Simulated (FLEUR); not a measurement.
**Magnetic state of MnIr from several starts**

A self-consistent run ends on one state, which hangs on the start. Several orders of MnIr are started in FLEUR and their energies compared.

Program: FLEUR MaX-R8.1. Level of theory: PBE; all-electron FLAPW, Dirac cores, scalar-relativistic bands. Results are calculated unless marked as measured.

## Step 1: Set-up

Symmetry: P4/mmm, No. 123, tetragonal system. Conventional cell: a = 2.726 Å, b = 2.726 Å, c = 3.643 Å, α = 90.00°, β = 90.00°, γ = 90.00°. Nearest to Mn lie 8 Ir at 2.65 Å and 4 Mn at 2.73 Å. Nearest to Ir lie 8 Mn at 2.65 Å and 4 Ir at 2.73 Å. Farther neighbours are not listed.

## Step 2: Start 1: ferro +

The parallel start comes first: it shows whether parallel moments hold.

inpgen writes inp.xml from crystal.txt; cutoffs, mixing, functional, smearing and local orbitals are then set in the file. The k list default-1 (kpts.xml, not shown) is a Γ-centred 10×10×10 mesh; where the ranks do not divide the number of points, some are split in two of half the weight.

File inp.xml:

```
<?xml version="1.0" encoding="UTF-8" standalone="no"?>
<fleurInput fleurInputVersion="0.39">
   <comment>
      MnIr
   </comment>
   <calculationSetup>
      <cutoffs Kmax="3.6" Gmax="10.8" GmaxXC="10.8" numbands="0"/>
      <scfLoop itmax="90" minDistance="0.00002" maxIterBroyd="15" imix="Anderson" alpha="0.05" precondParam="0.0" spinf="2.0" sdNocoIR="T"/>
      <coreElectrons ctail="T" frcor="F" kcrel="0" coretail_lmax="0"/>
      <xcFunctional name="pbe" relativisticCorrections="F"/>
      <magnetism jspins="2"/>
      <soc l_soc="F" theta="0.0" phi="0.0" spav="F"/>
      <expertModes spex="0" secvar="F"/>
      <geometryOptimization l_f="F" forcealpha="1.0" forcemix="BFGS" epsdisp="0.00001" epsforce="0.00001"/>
      <ldaU l_linMix="F" mixParam="0.05" spinf="1.0"/>
   </calculationSetup>
   <cell>
      <bzIntegration valenceElectrons="30.0" mode="hist" fermiSmearingEnergy="0.00183747">
         <kPointListSelection listName="default-1"/>
         <xi:include xmlns:xi="http://www.w3.org/2001/XInclude" href="kpts.xml"> </xi:include>
      </bzIntegration>
      <xi:include xmlns:xi="http://www.w3.org/2001/XInclude" href="sym.xml"> </xi:include>
      <bulkLattice scale="1.0">
         <bravaisMatrix>
            <row-1>    5.1511980964019504     0.0000000000000000     0.0000000000000000</row-1>
            <row-2>    0.0000000000000000     5.1511980964019504     0.0000000000000000</row-2>
            <row-3>    0.0000000000000000     0.0000000000000000     6.8842722719177996</row-3>
         </bravaisMatrix>
      </bulkLattice>
   </cell>
   <atomSpecies>
      <species name="Manganese 3.501" element="Mn" atomicNumber="25">
         <mtSphere radius="2.44" gridPoints="807" logIncrement="0.015"/>
         <atomicCutoffs lmax="10" lnonsphr="8"/>
         <electronConfig flipSpins="F">
            <coreConfig>(1s1/2) (2s1/2) (2p1/2) (2p3/2)</coreConfig>
            <valenceConfig>(3s1/2) (3p1/2) (3p3/2) (4s1/2) (3d3/2) (3d5/2)</valenceConfig>
            <stateOccupation state="(3d3/2)" spinUp="1.2505" spinDown="0.7495"/>
            <stateOccupation state="(3d5/2)" spinUp="3.0" spinDown="0.0"/>
         </electronConfig>
         <energyParameters s="4" p="4" d="3" f="4"/>
         <lo type="SCLO" l="0" n="3" eDeriv="0"/>
         <lo type="SCLO" l="1" n="3" eDeriv="0"/>
      </species>
      <species name="Iridium (Ir)" element="Ir" atomicNumber="77">
         <mtSphere radius="2.44" gridPoints="807" logIncrement="0.017"/>
         <atomicCutoffs lmax="10" lnonsphr="8"/>
         <electronConfig flipSpins="F">
            <coreConfig>(1s1/2) (2s1/2) (2p1/2) (2p3/2) (3s1/2) (3p1/2) (3p3/2) (4s1/2) (3d3/2) (3d5/2) (4p1/2) (4p3/2) (5s1/2) (4d3/2) (4d5/2) (4f5/2) (4f7/2)</coreConfig>
            <valenceConfig>(5p1/2) (5p3/2) (6s1/2) (5d3/2) (5d5/2)</valenceConfig>
            <stateOccupation state="(5d3/2)" spinUp="1.400000" spinDown="1.400000"/>
            <stateOccupation state="(5d5/2)" spinUp="2.100000" spinDown="2.100000"/>
         </electronConfig>
         <energyParameters s="6" p="6" d="5" f="5"/>
         <lo type="SCLO" l="1" n="5" eDeriv="0"/>
      </species>
   </atomSpecies>
   <atomGroups>
      <atomGroup species="Manganese 3.501">
         <relPos label="                   1">1.000/2.000 1.000/2.000 1.000/2.000</relPos>
         <force calculate="T" relaxXYZ="TTT"/>
      </atomGroup>
      <atomGroup species="Iridium (Ir)">
         <relPos label="                   2">.0000000000 .0000000000 .0000000000</relPos>
         <force calculate="T" relaxXYZ="TTT"/>
      </atomGroup>
   </atomGroups>
   <output dos="F" band="F" slice="F">
      <bandDOS minEnergy="-.5*Htr" maxEnergy="0.5*Htr" sigma="0.015" storeEVData="T"/>
      <plotting iplot="0" polar="F">
         <plot TwoD="T" vec1="  1.0  0.0  0.0" vec2="  0.0  1.0  0.0" vec3="  0.0  0.0  1.0" zero="  0.0  0.0  0.0" file="plot"/>
      </plotting>
      <moessbauerParams electricFieldGradient="F" isomerShift="F" coreHyperfine="F" valenceHyperfine="F"/>
   </output>
</fleurInput>
```

File crystal.txt:

```
MnIr
&input film=F cartesian=F /
2.72589664150  0.00000000000  0.00000000000
0.00000000000  2.72589664150  0.00000000000
0.00000000000  0.00000000000  3.64300000000
1.8897261246
1.0 1.0 1.0

2
25 0.50000000000  0.50000000000  0.50000000000 : 3.501
77 0.00000000000  0.00000000000  0.00000000000

&kpt div1=10 div2=10 div3=10 gamma=T /
```

On the command line:

```bash
> OMP_NUM_THREADS=1 inpgen -f crystal.txt > inpgen.log  # inp.xml is then edited as shown
> OMP_NUM_THREADS=1 mpirun -n 4 fleur_MPI > fleur.log
```

The program printed:

```text
Welcome to FLEUR        (www.flapw.de)
      MaX-Release 8.1          (www.max-centre.eu)

 ========== k-point set info ==========
 Selected k-point list: default-1
 k-point list type: mesh
 0 x 0 x 0
 Number of k points: 128

 ------------Calculation Setup---------------------------
 Number of MPI-tasks      :            4
 Number of PE/node        :            4
 Number of OMP-threads    :            1
 k-points in parallel     :            4
 pe's per k-point         :            1
 No of k-point loops      :           32
 Eigenvalue solver        :       lapack
 Number of basis functions:          164
 Approximate size of matrices (H+S) per k-point:         0.000 GB
 --------------------------------------------------------
 Iteration:     1   Distance:      13.09585283 me/bohr^3
 Iteration:     2   Distance:      11.65674147 me/bohr^3
 Iteration:     3   Distance:       5.68777221 me/bohr^3
 Iteration:     4   Distance:       4.73306944 me/bohr^3
 Iteration:     5   Distance:       2.83405250 me/bohr^3
 Iteration:     6   Distance:       1.97088062 me/bohr^3
 Iteration:     7   Distance:       1.62386466 me/bohr^3
 Iteration:     8   Distance:       1.55907912 me/bohr^3
 Iteration:     9   Distance:       1.18316084 me/bohr^3
 Iteration:    10   Distance:       0.61733245 me/bohr^3
[... 14 iterations left out ...]
 Iteration:    25   Distance:       0.00098047 me/bohr^3
 Iteration:    26   Distance:       0.00061424 me/bohr^3
 Iteration:    27   Distance:       0.00036032 me/bohr^3
 Iteration:    28   Distance:       0.00013060 me/bohr^3
 Iteration:    29   Distance:       0.00006124 me/bohr^3
 Iteration:    30   Distance:       0.00004499 me/bohr^3
 Iteration:    31   Distance:       0.00004284 me/bohr^3
 Iteration:    32   Distance:       0.00002147 me/bohr^3
 Iteration:    33   Distance:       0.00002008 me/bohr^3
 Iteration:    34   Distance:       0.00001138 me/bohr^3

 ********************************************************************
 Run finished successfully
 Stop message:
   all done
 ********************************************************************

--- out.xml (last complete iteration) ---
<iteration numberForCurrentRun="   34" overallNumber="   34">
         [... left out ...]
         <bandgap value="0.0017157531" units="eV"/>
         <sumValenceSingleParticleEnergies value="-14.9018082967" units="Htr"/>
         <FermiEnergy value="0.4730615294" units="Htr"/>
         <valenceDensity>
            <mtCharges spin="1">
               <mtCharge atomType="1" total="8.3879911" s="1.2129804" p="3.2457778" d="3.8920576" f="0.0280711"/>
               <mtCharge atomType="2" total="6.5801329" s="0.2409512" p="3.1686169" d="3.1351904" f="0.0277476"/>
            </mtCharges>
            <mtCharges spin="2">
               <mtCharge atomType="1" total="5.7419494" s="1.2008228" p="3.2321769" d="1.2745916" f="0.0255748"/>
               <mtCharge atomType="2" total="6.7095033" s="0.2621192" p="3.1966553" d="3.2246225" f="0.0208189"/>
            </mtCharges>
            <spinDependentCharge spin="1" total="16.2546487" interstitial="1.2865247" mtSpheres="14.9681240"/>
            <spinDependentCharge spin="2" total="13.7453513" interstitial="1.2938985" mtSpheres="12.4514528"/>
            <totalCharge value="30.0000000000"/>
         </valenceDensity>
         [... left out ...]
         <allElectronCharges>
            <spinDependentCharge spin="1" total="52.2546487" interstitial="1.2876489" mtSpheres="50.9669999"/>
            <spinDependentCharge spin="2" total="49.7453513" interstitial="1.2950314" mtSpheres="48.4503199"/>
            <totalCharge value="101.9999999815"/>
         </allElectronCharges>
         <magneticMomentsInMTSpheres units="muBohr">
            <globalMagMoment atomType="1" vec="0.00000   0.00000   2.64604"/>
            <localMagMoment atomType="1" vec="0.00000   0.00000   2.64604"/>
            <globalMagMoment atomType="2" vec="0.00000   0.00000  -0.12936"/>
            <localMagMoment atomType="2" vec="0.00000   0.00000  -0.12936"/>
         </magneticMomentsInMTSpheres>
         <moessbauerParams unitsHFF="kG" unitsIS="e/bohr^3" unitsEFG="Htr/bohr^2">
         </moessbauerParams>
         <totalEnergy value="   -19016.8080061529" units="Htr">
            <sumOfEigenvalues value="   -11623.2834617571">
               <coreElectrons value="-11608.3816534605"/>
               <valenceElectrons value="-14.9018082967"/>
            </sumOfEigenvalues>
            <densityCoulombPotentialIntegral value="-32626.9588775941"/>
            <densityEffectivePotentialIntegral value="-33151.8190579434"/>
            <chargeDenXCDenIntegral value="-401.5243526783"/>
            <FockExchangeEnergyValence value="0.0000000000"/>
            <FockExchangeEnergyCore value="0.0000000000"/>
            <atomTypeDependentContributions atomType="1">
               <electronNucleiInteractionDifferentMTs value="1382.3513107894"/>
               <MadelungTerm value="-10.1174295251"/>
            </atomTypeDependentContributions>
            <atomTypeDependentContributions atomType="2">
               <electronNucleiInteractionDifferentMTs value="22394.8875587840"/>
               <MadelungTerm value="-42.9835117654"/>
            </atomTypeDependentContributions>
            <tkbTimesEntropy value="0.0007748993"/>
            <freeEnergy value="-19016.8087810523"/>
            <extrapolationTo0K value="-19016.8083936026"/>
         </totalEnergy>
         <densityConvergence units="me/bohr^3">
            <chargeDensity spin="1" distance="0.0000065676"/>
            <chargeDensity spin="2" distance="0.0000071550"/>
            <overallChargeDensity distance="0.0000076941"/>
            <spinDensity distance="0.0000113779"/>
         </densityConvergence>
      </iteration>
```

Run time: 29 s. Hardware: 4 MPI ranks of AMD EPYC 9R45, shared host; peak memory 0.28 GiB.

Read from the output:

```yaml
free_energy: -517473.7289 eV
program_s_band_gap_on_this_mesh_in_a_metal_only_a_level_spacing: 0.001716 eV
magnetization: 2.509 μB
final_state: ferromagnetic, with opposed induced moments
largest_moment: 2.646 μB
```

After 34 cycles the largest moment stands at 2.65 μB.

## Step 3: Start 2: antiferro q=(1/2,1/2,0) +-

Another pattern of signs weighs the neighbour shells otherwise.

This order needs a doubled cell of 4 atoms. The mesh is halved along the doubled vector, so that both cells sample the same points. The k list default-1 (kpts.xml, not shown) is a Γ-centred 5×10×10 mesh.

inp.xml, as its differences from that of step 2:

```diff
@@ -17,3 +17,3 @@
    <cell>
-      <bzIntegration valenceElectrons="30.0" mode="hist" fermiSmearingEnergy="0.00183747">
+      <bzIntegration valenceElectrons="60.0" mode="hist" fermiSmearingEnergy="0.00183747">
          <kPointListSelection listName="default-1"/>
@@ -24,4 +24,4 @@
          <bravaisMatrix>
-            <row-1>    5.1511980964019504     0.0000000000000000     0.0000000000000000</row-1>
-            <row-2>    0.0000000000000000     5.1511980964019504     0.0000000000000000</row-2>
+            <row-1>   10.3023961928039007     0.0000000000000000     0.0000000000000000</row-1>
+            <row-2>    5.1511980964019504     5.1511980964019504     0.0000000000000000</row-2>
             <row-3>    0.0000000000000000     0.0000000000000000     6.8842722719177996</row-3>
@@ -39,2 +39,15 @@
             <stateOccupation state="(3d5/2)" spinUp="3.0" spinDown="0.0"/>
+         </electronConfig>
+         <energyParameters s="4" p="4" d="3" f="4"/>
+         <lo type="SCLO" l="0" n="3" eDeriv="0"/>
+         <lo type="SCLO" l="1" n="3" eDeriv="0"/>
+      </species>
+      <species name="Manganese -3.501" element="Mn" atomicNumber="25">
+         <mtSphere radius="2.44" gridPoints="807" logIncrement="0.015"/>
+         <atomicCutoffs lmax="10" lnonsphr="8"/>
+         <electronConfig flipSpins="F">
+            <coreConfig>(1s1/2) (2s1/2) (2p1/2) (2p3/2)</coreConfig>
+            <valenceConfig>(3s1/2) (3p1/2) (3p3/2) (4s1/2) (3d3/2) (3d5/2)</valenceConfig>
+            <stateOccupation state="(3d3/2)" spinUp="0.7495" spinDown="1.2505"/>
+            <stateOccupation state="(3d5/2)" spinUp="0.0" spinDown="3.0"/>
          </electronConfig>
@@ -59,3 +72,7 @@
       <atomGroup species="Manganese 3.501">
-         <relPos label="                   1">1.000/2.000 1.000/2.000 1.000/2.000</relPos>
+         <relPos label="                   1">.0000000000 1.000/2.000 1.000/2.000</relPos>
+         <force calculate="T" relaxXYZ="TTT"/>
+      </atomGroup>
+      <atomGroup species="Manganese -3.501">
+         <relPos label="                   2">1.000/2.000 1.000/2.000 1.000/2.000</relPos>
          <force calculate="T" relaxXYZ="TTT"/>
@@ -63,3 +80,4 @@
       <atomGroup species="Iridium (Ir)">
-         <relPos label="                   2">.0000000000 .0000000000 .0000000000</relPos>
+         <relPos label="                   3">.0000000000 .0000000000 .0000000000</relPos>
+         <relPos label="                   4">1.000/2.000 .0000000000 .0000000000</relPos>
          <force calculate="T" relaxXYZ="TTT"/>
```

File crystal.txt:

```
MnIr
&input film=F cartesian=F /
5.45179328300  0.00000000000  0.00000000000
2.72589664150  2.72589664150  0.00000000000
0.00000000000  0.00000000000  3.64300000000
1.8897261246
1.0 1.0 1.0

4
25 0.00000000000  0.50000000000  0.50000000000 : 3.501
25 0.50000000000  0.50000000000  0.50000000000 : -3.501
77 0.00000000000  0.00000000000  0.00000000000
77 0.50000000000  0.00000000000  0.00000000000

&kpt div1=5 div2=10 div3=10 gamma=T /
```

The program printed:

```text
[banner, memory and clock lines left out]
Welcome to FLEUR        (www.flapw.de)
      MaX-Release 8.1          (www.max-centre.eu)

 ========== k-point set info ==========
 Selected k-point list: default-1
 k-point list type: mesh
 5 x 10 x 10
 Number of k points: 108

 ------------Calculation Setup---------------------------
 Number of PE/node        :            4
 Number of OMP-threads    :            1
 k-points in parallel     :            4
 pe's per k-point         :            1
 No of k-point loops      :           27
 Eigenvalue solver        :       lapack
 Number of basis functions:          324
 Approximate size of matrices (H+S) per k-point:         0.002 GB
 Iteration:     1   Distance:      14.21797391 me/bohr^3
 Iteration:     2   Distance:      12.20367429 me/bohr^3
 Iteration:     3   Distance:       6.92345425 me/bohr^3
 Iteration:     4   Distance:       4.87992968 me/bohr^3
 Iteration:     5   Distance:       4.38200945 me/bohr^3
 Iteration:     6   Distance:       1.60029872 me/bohr^3
 Iteration:     7   Distance:       1.40638249 me/bohr^3
 Iteration:     8   Distance:       1.09774887 me/bohr^3
 Iteration:     9   Distance:       0.62309774 me/bohr^3
 Iteration:    10   Distance:       0.35438681 me/bohr^3
 Iteration:    11   Distance:       0.17854494 me/bohr^3
 Iteration:    12   Distance:       0.17697148 me/bohr^3
 Iteration:    13   Distance:       0.07070763 me/bohr^3
 Iteration:    14   Distance:       0.05503651 me/bohr^3
 Iteration:    15   Distance:       0.01774083 me/bohr^3
 Iteration:    16   Distance:       0.01139969 me/bohr^3
 Iteration:    17   Distance:       0.01087907 me/bohr^3
 Iteration:    18   Distance:       0.00635718 me/bohr^3
 Iteration:    19   Distance:       0.00232027 me/bohr^3
 Iteration:    20   Distance:       0.00200653 me/bohr^3
 Iteration:    21   Distance:       0.00086586 me/bohr^3
 Iteration:    22   Distance:       0.00118698 me/bohr^3
 Iteration:    23   Distance:       0.00029377 me/bohr^3
 Iteration:    24   Distance:       0.00007956 me/bohr^3
 Iteration:    25   Distance:       0.00009912 me/bohr^3
 Iteration:    26   Distance:       0.00001745 me/bohr^3

 ********************************************************************
 Run finished successfully
 Stop message:
   all done
 ********************************************************************

--- out.xml (last complete iteration) ---
<iteration numberForCurrentRun="   26" overallNumber="   26">
         [... left out ...]
         <bandgap value="0.0000000918" units="eV"/>
         <sumValenceSingleParticleEnergies value="-29.9465232398" units="Htr"/>
         <FermiEnergy value="0.4747432422" units="Htr"/>
         <valenceDensity>
            <mtCharges spin="1">
               <mtCharge atomType="1" total="8.5058124" s="1.2263715" p="3.2713244" d="3.9743030" f="0.0253313"/>
               <mtCharge atomType="2" total="5.6132227" s="1.1940019" p="3.2167054" d="1.1645494" f="0.0286096"/>
               <mtCharge atomType="3" total="6.6468961" s="0.2508160" p="3.1828895" d="3.1826012" f="0.0239808"/>
            </mtCharges>
            <mtCharges spin="2">
               <mtCharge atomType="1" total="5.6132227" s="1.1940019" p="3.2167054" d="1.1645494" f="0.0286096"/>
               <mtCharge atomType="2" total="8.5058124" s="1.2263715" p="3.2713244" d="3.9743030" f="0.0253313"/>
               <mtCharge atomType="3" total="6.6468961" s="0.2508160" p="3.1828895" d="3.1826012" f="0.0239808"/>
            </mtCharges>
            <spinDependentCharge spin="1" total="30.0000001" interstitial="2.5871727" mtSpheres="27.4128273"/>
            <spinDependentCharge spin="2" total="29.9999999" interstitial="2.5871727" mtSpheres="27.4128273"/>
            <totalCharge value="60.0000000000"/>
         </valenceDensity>
         [... left out ...]
         <magneticMomentsInMTSpheres units="muBohr">
            <globalMagMoment atomType="1" vec="0.00000   0.00000   2.89259"/>
            <localMagMoment atomType="1" vec="0.00000   0.00000   2.89259"/>
            <globalMagMoment atomType="2" vec="0.00000   0.00000  -2.89259"/>
            <localMagMoment atomType="2" vec="0.00000   0.00000  -2.89259"/>
            <globalMagMoment atomType="3" vec="0.00000   0.00000   0.00000"/>
            <localMagMoment atomType="3" vec="0.00000   0.00000   0.00000"/>
         </magneticMomentsInMTSpheres>
         [... left out ...]
         <totalEnergy value="   -38033.6488349238" units="Htr">
            <sumOfEigenvalues value="   -23246.5663772021">
               <coreElectrons value="-23216.6198539624"/>
               <valenceElectrons value="-29.9465232398"/>
            </sumOfEigenvalues>
            <densityCoulombPotentialIntegral value="-65253.8904174518"/>
            <densityEffectivePotentialIntegral value="-66303.6259584585"/>
            <chargeDenXCDenIntegral value="-803.0596195643"/>
            <FockExchangeEnergyValence value="0.0000000000"/>
            <FockExchangeEnergyCore value="0.0000000000"/>
         [... left out ...]
            <tkbTimesEntropy value="0.0005683822"/>
            <freeEnergy value="-38033.6494033060"/>
            <extrapolationTo0K value="-38033.6491191149"/>
         </totalEnergy>
         <densityConvergence units="me/bohr^3">
            <chargeDensity spin="1" distance="0.0000110561"/>
            <chargeDensity spin="2" distance="0.0000110593"/>
            <overallChargeDensity distance="0.0000174527"/>
            <spinDensity distance="0.0000135828"/>
         </densityConvergence>
      </iteration>
```

Run time: 68 s. Hardware: 4 MPI ranks; peak memory 0.42 GiB; 4.5 min of CPU time.

Spin moment in the muffin-tin sphere by atom:

| atom | spin moment in the muffin-tin sphere (μB) |
| --- | --- |
| Mn1 | 2.89 |
| Mn2 | -2.89 |
| Ir3 | 0.00 |
| Ir4 | 0.00 |

This step gave:

| Quantity | Value |
| --- | --- |
| free energy | -1034948.3243 eV |
| program's band gap on this mesh (in a metal only a level spacing) | 9.18e-8 eV |
| magnetization | 0 μB |
| final state | antiferromagnetic |

It lies 433 meV a seeded atom under the first start, and its largest moment is 2.89 μB against 2.65 μB.

[end of part 1 of 3]

[Logs and program files are shortened in this print: banners, set-up blocks, solver, clock and traceback lines can be left out without a mark of their own.]

[Logs are printed without paths, hosts, clocks, repeated set-up lines and the standing remarks that a program may print on its own settings, such as how far it seeks lower states.]

[Hosts, paths, dates, database ids (printed as entryN), source tags and the programs' standing remarks are cut or masked in the printed files.]

[Where a cell is said to come from a database of computed structures, the database is the Materials Project.]
